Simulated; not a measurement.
# λ, α²F and ρ(T) of NaBi (P4/mmm)

Aim: how strongly do electrons couple to phonons in NaBi (P4/mmm), and what resistivity does that give?

Method: DFT PBEsol, scalar-relativistic, plane waves, PAW; PAW set soft_1.

### 1. The structure

Symmetry: P4/mmm, No. 123, tetragonal system. Conventional cell: a = 3.405 Å, b = 3.405 Å, c = 4.867 Å, α = 90.00°, β = 90.00°, γ = 90.00°. Nearest to Na lie 4 Na at 3.41 Å and 8 Bi at 3.42 Å. Nearest to Bi lie 4 Bi at 3.41 Å and 8 Na at 3.42 Å. Farther neighbours are not listed.

### 2. A first look on a coarse mesh

One cheap point first: pressure, gap and cost.

Input file input.yaml:

```yaml
crystal:
  lattice:
    - [3.40520362, 0.0, 0.0]
    - [0.0, 3.40520362, 0.0]
    - [0.0, 0.0, 4.86713862]
  atoms:
    - { symbol: Na, position: [0.5, 0.5, 0.5] }
    - { symbol: Bi, position: [0.0, 0.0, 0.0] }
kpoints:
  mp_grid: { grid: [6, 6, 4] }
hamiltonian:
  xc: pbesol
  pseudopotentials: { kind: paw, paw: { folder: soft_1 }, xc_functional: pbe }
scf:
  occupations: { method: gaussian, width: 0.1 }
output:
  forces: true
  stress: true
  eigenvalues: true
```

Started as:

```sh
dft run input.yaml --threads 16 --pin off --max-ram 92160MiB --backend cuda --events-out ev --progress --plain --runs-dir out --max-vram 78GiB
```

Numbers of over 12 decimals in the logs are rounded to 6 here.

Log:

```text
[the first part of the log is left out]
E sigma→0 (E₀):  -13720.969403 eV
Entropy (-TS):   -0.003806 eV (-1.903 meV/atom)
Fermi energy:    7.777082 eV
--- Per-component energies (eV) ---
  E_band       = -321.089191
  E_kinetic    = 368.292655
  E_local      = -2735.896460  (includes V_loc(G=0)·N_el)
  E_nonlocal   = 688.781563
  E_hartree    = 964.933898
  E_xc         = -186.564786
  E_vxc        = -177.793605  (∫ρ·V_xc dr)
  E_paw        = -10793.564312  (= ΣΔE_a)
  E_vpaw       = -394.341311  (= ΣTr[D̂ρ^β])
  E_aug_tail   = 0.000205  (compensation charges beyond the density's cutoff)
  E_ewald      = -2027.094751
  E_core_change = 0.144488  (= ΣΔE_core)
  E_smearing   = -0.003806  (= −TS)
  E_closure    = 0.000000  (closes the sum)
  Σ components = -13720.971306   (vs F -13720.971306, Δ=0.00e0)
--- Forces (eV/Å), atoms counted from 1 ---
  atom   1  Na     0.00000000    -0.00000000     0.00000000
  atom   2  Bi     0.00000000    -0.00000000    -0.00000000
  max |Σ_I F_I| component: 3.55e-26 eV/Å
--- Stress (GPa, compression-positive) ---
       -1.152589       0.000000       0.000000
        0.000000      -1.152589       0.000000
        0.000000       0.000000       0.748201
  P = ⅓ Tr σ = -0.5190 GPa (-5.190 kbar)
--- Band table (eV; the first three rows and the last of 30) ---
  k-point 0: bands = ["-44.5483", "-16.6338", "-16.6167", "-16.6167", "-15.0793", "-14.8773", "-14.8279", "-14.7858", "-14.7858", "-4.3815", "5.6137", "8.0892", "10.5038", "10.5038", "13.7590", "14.3390"]
  k-point 1: bands = ["-44.5483", "-16.6353", "-16.6171", "-16.6171", "-15.0793", "-14.8773", "-14.8261", "-14.7855", "-14.7855", "-4.2932", "4.2223", "10.5195", "10.5847", "10.5847", "13.9662", "14.6597"]
  k-point 2: bands = ["-44.5483", "-16.6368", "-16.6175", "-16.6175", "-15.0792", "-14.8773", "-14.8242", "-14.7852", "-14.7852", "-4.1993", "3.4262", "10.6707", "10.6707", "13.6947", "14.0656", "15.4719"]
  k-point 29: bands = ["-44.5436", "-16.6624", "-16.6624", "-16.6252", "-14.9965", "-14.8399", "-14.8399", "-14.7881", "-14.7136", "-1.1874", "5.2016", "5.2016", "7.4547", "10.5593", "11.1782", "11.1782"]
```

Run time: 0.84 s. Hardware: 1 × NVIDIA GB200 with 16 threads of Arm Neoverse V2, shared host; peak memory 1.1 GiB; 1.5 s of CPU time.

This step gave:

| Item | Value |
| --- | --- |
| pressure | -0.5190 GPa |
| volume per atom | 28.22 Å³/atom |
| metallic on mesh | yes |
| gap on the k-mesh | 0 eV |

The start is at -0.52 GPa on this mesh and has no gap.

### 3. Relaxing cell and atoms

The structure is brought to rest under this functional.

Edit input.yaml of step 2 so:

```diff
@@ -9,3 +9,3 @@
 kpoints:
-  mp_grid: { grid: [6, 6, 4] }
+  mp_grid: { grid: [8, 8, 6] }
 hamiltonian:
@@ -19 +19,6 @@
   eigenvalues: true
+relax:
+  adjacent_minimum: "off"
+  f_tol: 0.005
+  max_steps: 80
+  cell: { stress_tol: 0.05 }
```

Log:

```text
[...]
Crystal: 2 atoms, lattice volume = 56.436 Å³
Basis set: ecut = 420 eV, 1093 PW (Γ), exchange–correlation on 48×48×72 points (8 copies of the dense FFT grid, shifted against one another)
Bands: 16, of which v1, the nominal top of the filled ones, is band 12 counted from 1 (11 counted from 0)
Symmetry: 16 space group operations
[...]
k-points: 60 of 384
[...]
SCF iter   1: F=—  HF=-13721.630470 eV  |F-HF|=—  |Δ(HF+E_count)|=         —  Δρ=4.35e-2  dr2=1.51e0  ethr=3.10e-3  ⟨swp⟩=5.3  Hψ=5168  notcnv=0
[...]
SCF iter   2: F=—  HF=-13721.204449 eV  |F-HF|=—  |Δ(HF+E_count)|=   4.26e-1  Δρ=2.02e-2  dr2=5.63e-1  ethr=3.10e-3  ⟨swp⟩=2.2  Hψ=2297  notcnv=0
[...]
SCF iter   9: F=-13720.983740 eV  HF=-13720.983740 eV  |F-HF|=5.91e-10  |Δ(HF+E_count)|=   3.41e-9  Δρ=2.41e-6  dr2=5.58e-9  ethr=4.17e-10  ⟨swp⟩=5.6  Hψ=5633  notcnv=0
SCF 1 converged in 9 iterations: F = -13720.983740 eV  dr2 = 5.58e-9
[...]
relax step   1: F+E_penalty+E_count = -13720.98373986 eV  Δ(F+E_penalty+E_count) = +0.000e0 eV  max|allowed force component| = 8.239e-25 eV/Å  Δτ_max = 0.0000 Å  P = -0.614 GPa  Ω = 56.436 Å³  (9 SCF iters, dr2 threshold 1.00e-7 eV, accepted)
[...]
Crystal: 2 atoms, lattice volume = 55.601 Å³
Basis set: ecut = 420 eV, 1069 PW (Γ), exchange–correlation on 48×48×72 points (8 copies of the dense FFT grid, shifted against one another)
[...]
iter 1 solved again at ethr=6.95e-7 eV; its pass at ethr=3.10e-3 eV (dr2=1.67e-4 eV) is discarded
[...]
SCF iter   2: F=—  HF=-13720.985805 eV  |F-HF|=—  |Δ(HF+E_count)|=   5.55e-5  Δρ=2.30e-4  dr2=7.69e-5  ethr=6.95e-7  ⟨swp⟩=1.0  Hψ=960  notcnv=0
[...]
SCF iter   4: F=-13720.985774 eV  HF=-13720.985774 eV  |F-HF|=1.51e-8  |Δ(HF+E_count)|=   8.66e-7  Δρ=1.28e-5  dr2=6.08e-8  ethr=8.33e-10  ⟨swp⟩=4.6  Hψ=6282  notcnv=0
SCF 2 converged in 4 iterations: F = -13720.985774 eV  dr2 = 6.08e-8
relax step   2: F+E_penalty+E_count = -13720.98577424 eV  Δ(F+E_penalty+E_count) = -2.034e-3 eV  max|allowed force component| = 2.326e-25 eV/Å  Δτ_max = 0.0000 Å  P = -0.130 GPa  Ω = 55.601 Å³  energy of the carried Pulay correction = +4.094e-5 eV  (4 SCF iters, dr2 threshold 2.00e-7 eV, accepted)
[...]
Crystal: 2 atoms, lattice volume = 55.376 Å³
[...]
SCF iter   4: F=-13720.985885 eV  HF=-13720.985885 eV  |F-HF|=3.15e-9  |Δ(HF+E_count)|=   5.10e-8  Δρ=7.87e-6  dr2=1.96e-8  ethr=2.56e-10  ⟨swp⟩=4.0  Hψ=2774  notcnv=0
SCF 3 converged in 4 iterations: F = -13720.985885 eV  dr2 = 1.96e-8
relax step   3: F+E_penalty+E_count = -13720.98588508 eV  Δ(F+E_penalty+E_count) = -1.108e-4 eV  max|allowed force component| = 1.515e-27 eV/Å  Δτ_max = 0.0000 Å  P = -0.000 GPa  Ω = 55.376 Å³  energy of the carried Pulay correction = +5.198e-5 eV  (4 SCF iters, dr2 threshold 6.14e-8 eV, accepted)
[...]
SCF iter   1: F=—  HF=-13720.985749 eV  |F-HF|=—  |Δ(HF+E_count)|=         —  Δρ=1.54e-5  dr2=4.38e-8  ethr=9.78e-8  ⟨swp⟩=3.4  Hψ=7906  notcnv=0
[...]
SCF iter   2: F=—  HF=-13720.985832 eV  |F-HF|=—  |Δ(HF+E_count)|=   8.22e-5  Δρ=6.56e-6  dr2=6.26e-9  ethr=1.83e-10  ⟨swp⟩=2.3  Hψ=1600  notcnv=0
[...]
SCF iter   5: F=-13720.985832 eV  HF=-13720.985832 eV  |F-HF|=1.82e-12  |Δ(HF+E_count)|=  9.09e-12  Δρ=3.35e-8  dr2=5.97e-13  ethr=1.00e-12  ⟨swp⟩=6.4  Hψ=4351  notcnv=0
SCF 4 converged in 5 iterations: F = -13720.985832 eV  dr2 = 5.97e-13
relax step   4: F+E_penalty+E_count = -13720.98583170 eV  Δ(F+E_penalty+E_count) = +5.338e-5 eV  max|allowed force component| = 1.199e-28 eV/Å  Δτ_max = 0.0000 Å  P = -0.000 GPa  Ω = 55.376 Å³  stress off target by 2.54e-2 GPa  SCF on the basis re-selected at this cell (its energy is not comparable with the rows above)  (5 SCF iters)
basis re-selected at this cell: Δ(F+E_penalty+E_count) = +5.338e-5 eV, ΔP = +0.000 GPa vs the last step (what re-selecting the basis moved, of the pressure what is left beyond the Pulay correction that the steps carried, after the strain that the cell walked since its last selection, with what the two solves' SCF thresholds leave and, on support functions, any second-order correction that the steps lacked; it is no m [...]
SCF converged after 5 iterations
Free energy (F): -13720.985832 eV
[...]
Internal energy: -13720.981733 eV  (E = F + TS)
E sigma→0 (E₀):  -13720.983782 eV
Entropy (-TS):   -0.004099 eV (-2.049 meV/atom)
Fermi energy:    7.766121 eV
[...]
--- Stress (GPa, compression-positive) ---
        0.012562       0.000000       0.000000
        0.000000       0.012562      -0.000000
        0.000000      -0.000000      -0.025408
  P = ⅓ Tr σ = -0.0001 GPa (-0.001 kbar)
--- Band table (eV; the first three rows and the last of 60) ---
  k-point 0: bands = [... 8 lower, -14.5536, -4.2152, 5.7734, 8.2668, 10.8440, 10.8440, 14.1229, 14.6347]
  k-point 1: bands = [... 8 lower, -14.5535, -4.1691, 4.9058, 9.6028, 10.8859, 10.8859, 14.2233, 14.7783]
  k-point 2: bands = [... 8 lower, -14.5532, -4.0725, 3.9076, 10.9736, 10.9736, 11.9935, 14.4475, 15.2095]
  k-point 59: bands = [... 8 lower, -14.4943, -0.8955, 5.4335, 5.4335, 7.6205, 10.8411, 11.3865, 11.3865]
--- Relaxed structure (3 steps of the walk, 3 accepted, 1 SCFs on fresh bases) ---
  F+E_penalty+E_count = -13720.98583170 eV   max|allowed force component| = 1.199e-28 eV/Å   (the final SCF, on the basis selected at the relaxed cell)
  cell:  # Å, volume = 55.3758 Å³
    - [3.381929, 0, 0]
    - [0, 3.381929, 0]
    - [0, 0, 4.841627]
  atoms:
    - { symbol: Na, position: [0.5, 0.5, 0.5] }
    - { symbol: Bi, position: [0, 0, 0] }
```

It took 2.6 s on 1 × NVIDIA GB200 with 16 threads; peak memory 1.1 GiB.

The steps of the relaxation:

```
step  energy less that of the first step (eV)  largest force component (eV/Å)  pressure (GPa)  volume (Å³)
   1                                   0.0000                          0.0000           -0.61        56.44
   2                                  -0.0020                          0.0000           -0.13        55.60
   3                                  -0.0021                          0.0000            0.00        55.38
  4*                                  -0.0021                          0.0000            0.00        55.38
```

Relaxation steps marked * repeat the geometry before them on a plane-wave basis chosen anew for their cell, so energy and pressure can jump there.

The run keeps the 16 symmetry operations that it works with, so distortions that break them were not tested.

```
conventional cell, symmetrised  before  after  change
                         a (Å)   3.405  3.382  -0.7 %
                         b (Å)   3.405  3.382  -0.7 %
                         c (Å)   4.867  4.842  -0.5 %
              volume (Å³/atom)   28.22  27.69  -1.9 %
```

The relaxed structure:

```cif
data_structure
_symmetry_space_group_name_H-M 'P 1'
_symmetry_Int_Tables_number 1
_cell_length_a 3.3819
_cell_length_b 3.3819
_cell_length_c 4.8416
_cell_angle_alpha 90.000
_cell_angle_beta 90.000
_cell_angle_gamma 90.000
_cell_volume 55.38
loop_
_atom_site_label
_atom_site_type_symbol
_atom_site_fract_x
_atom_site_fract_y
_atom_site_fract_z
_atom_site_occupancy
Na1 Na 0.50000 0.50000 0.50000 1
Bi2 Bi 0.00000 0.00000 0.00000 1
```

This step gave:

```
pressure        : -9.49e-5 GPa
volume per atom : 27.69 Å³/atom
```

The largest force is now zero by symmetry and the largest stress component 0.025 GPa.

### 4. Tight relaxation

No force is left; the cell is relaxed once more with another smearing and tight thresholds.

input.yaml, the sections that differ from step 3:

```yaml
crystal:
  lattice:
    - [3.3819289165, 0.0, 0.0]
    - [0.0, 3.3819289165, 0.0]
    - [0.0, 0.0, 4.8416274914]
  atoms:
    - { symbol: Na, position: [0.5, 0.5, 0.5] }
    - { symbol: Bi, position: [0.0, 0.0, 0.0] }
scf:
  occupations: { method: methfessel_paxton, width: 0.2 }
relax:
  adjacent_minimum: "off"
  f_tol: 0.001
  max_steps: 60
  cell: { stress_tol: 0.01 }
# kpoints, hamiltonian, output: as in step 3
```

Log:

```text
[the first part of the log is left out]
  E_xc         = -186.689922
  E_vxc        = -177.966348  (∫ρ·V_xc dr)
  E_paw        = -10793.613868  (= ΣΔE_a)
  E_vpaw       = -394.378178  (= ΣTr[D̂ρ^β])
  E_aug_tail   = 0.000220  (compensation charges beyond the density's cutoff)
  E_ewald      = -2040.017617
  E_core_change = 0.144488  (= ΣΔE_core)
  E_smearing   = -0.001322  (= −TS)
  E_closure    = -0.000000  (closes the sum)
  Σ components = -13720.983757   (vs F -13720.983757, Δ=0.00e0)
[...]
--- Stress (GPa, compression-positive) ---
       -0.000935       0.000000       0.000000
        0.000000      -0.000935       0.000000
        0.000000       0.000000      -0.004035
  P = ⅓ Tr σ = -0.0020 GPa (-0.020 kbar)
--- Band table (eV; the first three rows and the last of 60) ---
[...]
--- Relaxed structure (2 steps of the walk, 2 accepted, 1 SCFs on fresh bases) ---
[...]
cell:  # Å, volume = 55.3639 Å³
    - [3.381733, 0, 0.0]
    - [0, 3.381733, 0.0]
    - [0.0, 0.0, 4.841148]
  atoms:
    - { symbol: Na, position: [0.5, 0.5, 0.500000] }
    - { symbol: Bi, position: [0.0, 0, 0.0] }
```

Elapsed: 2.1 s, on 1 × NVIDIA GB200 with 16 threads; peak memory 1.1 GiB.

Little changed from the start: no atom moved by 0.005 Å and no cell edge by 0.1 %.

This step gave:

```
pressure        : -0.001968 GPa
volume per atom : 27.68 Å³/atom
```

The largest force is now zero by symmetry and the largest stress component 0.0040 GPa, small enough for phonons.

(Part 1 of 4 ends here.)

[Logs are printed without paths, hosts, clocks, repeated set-up lines and the standing remarks that a program may print on its own settings, such as how far it seeks lower states.]

[Hosts, paths, dates, database ids (printed as entryN), source tags and the programs' standing remarks are cut or masked in the printed files.]
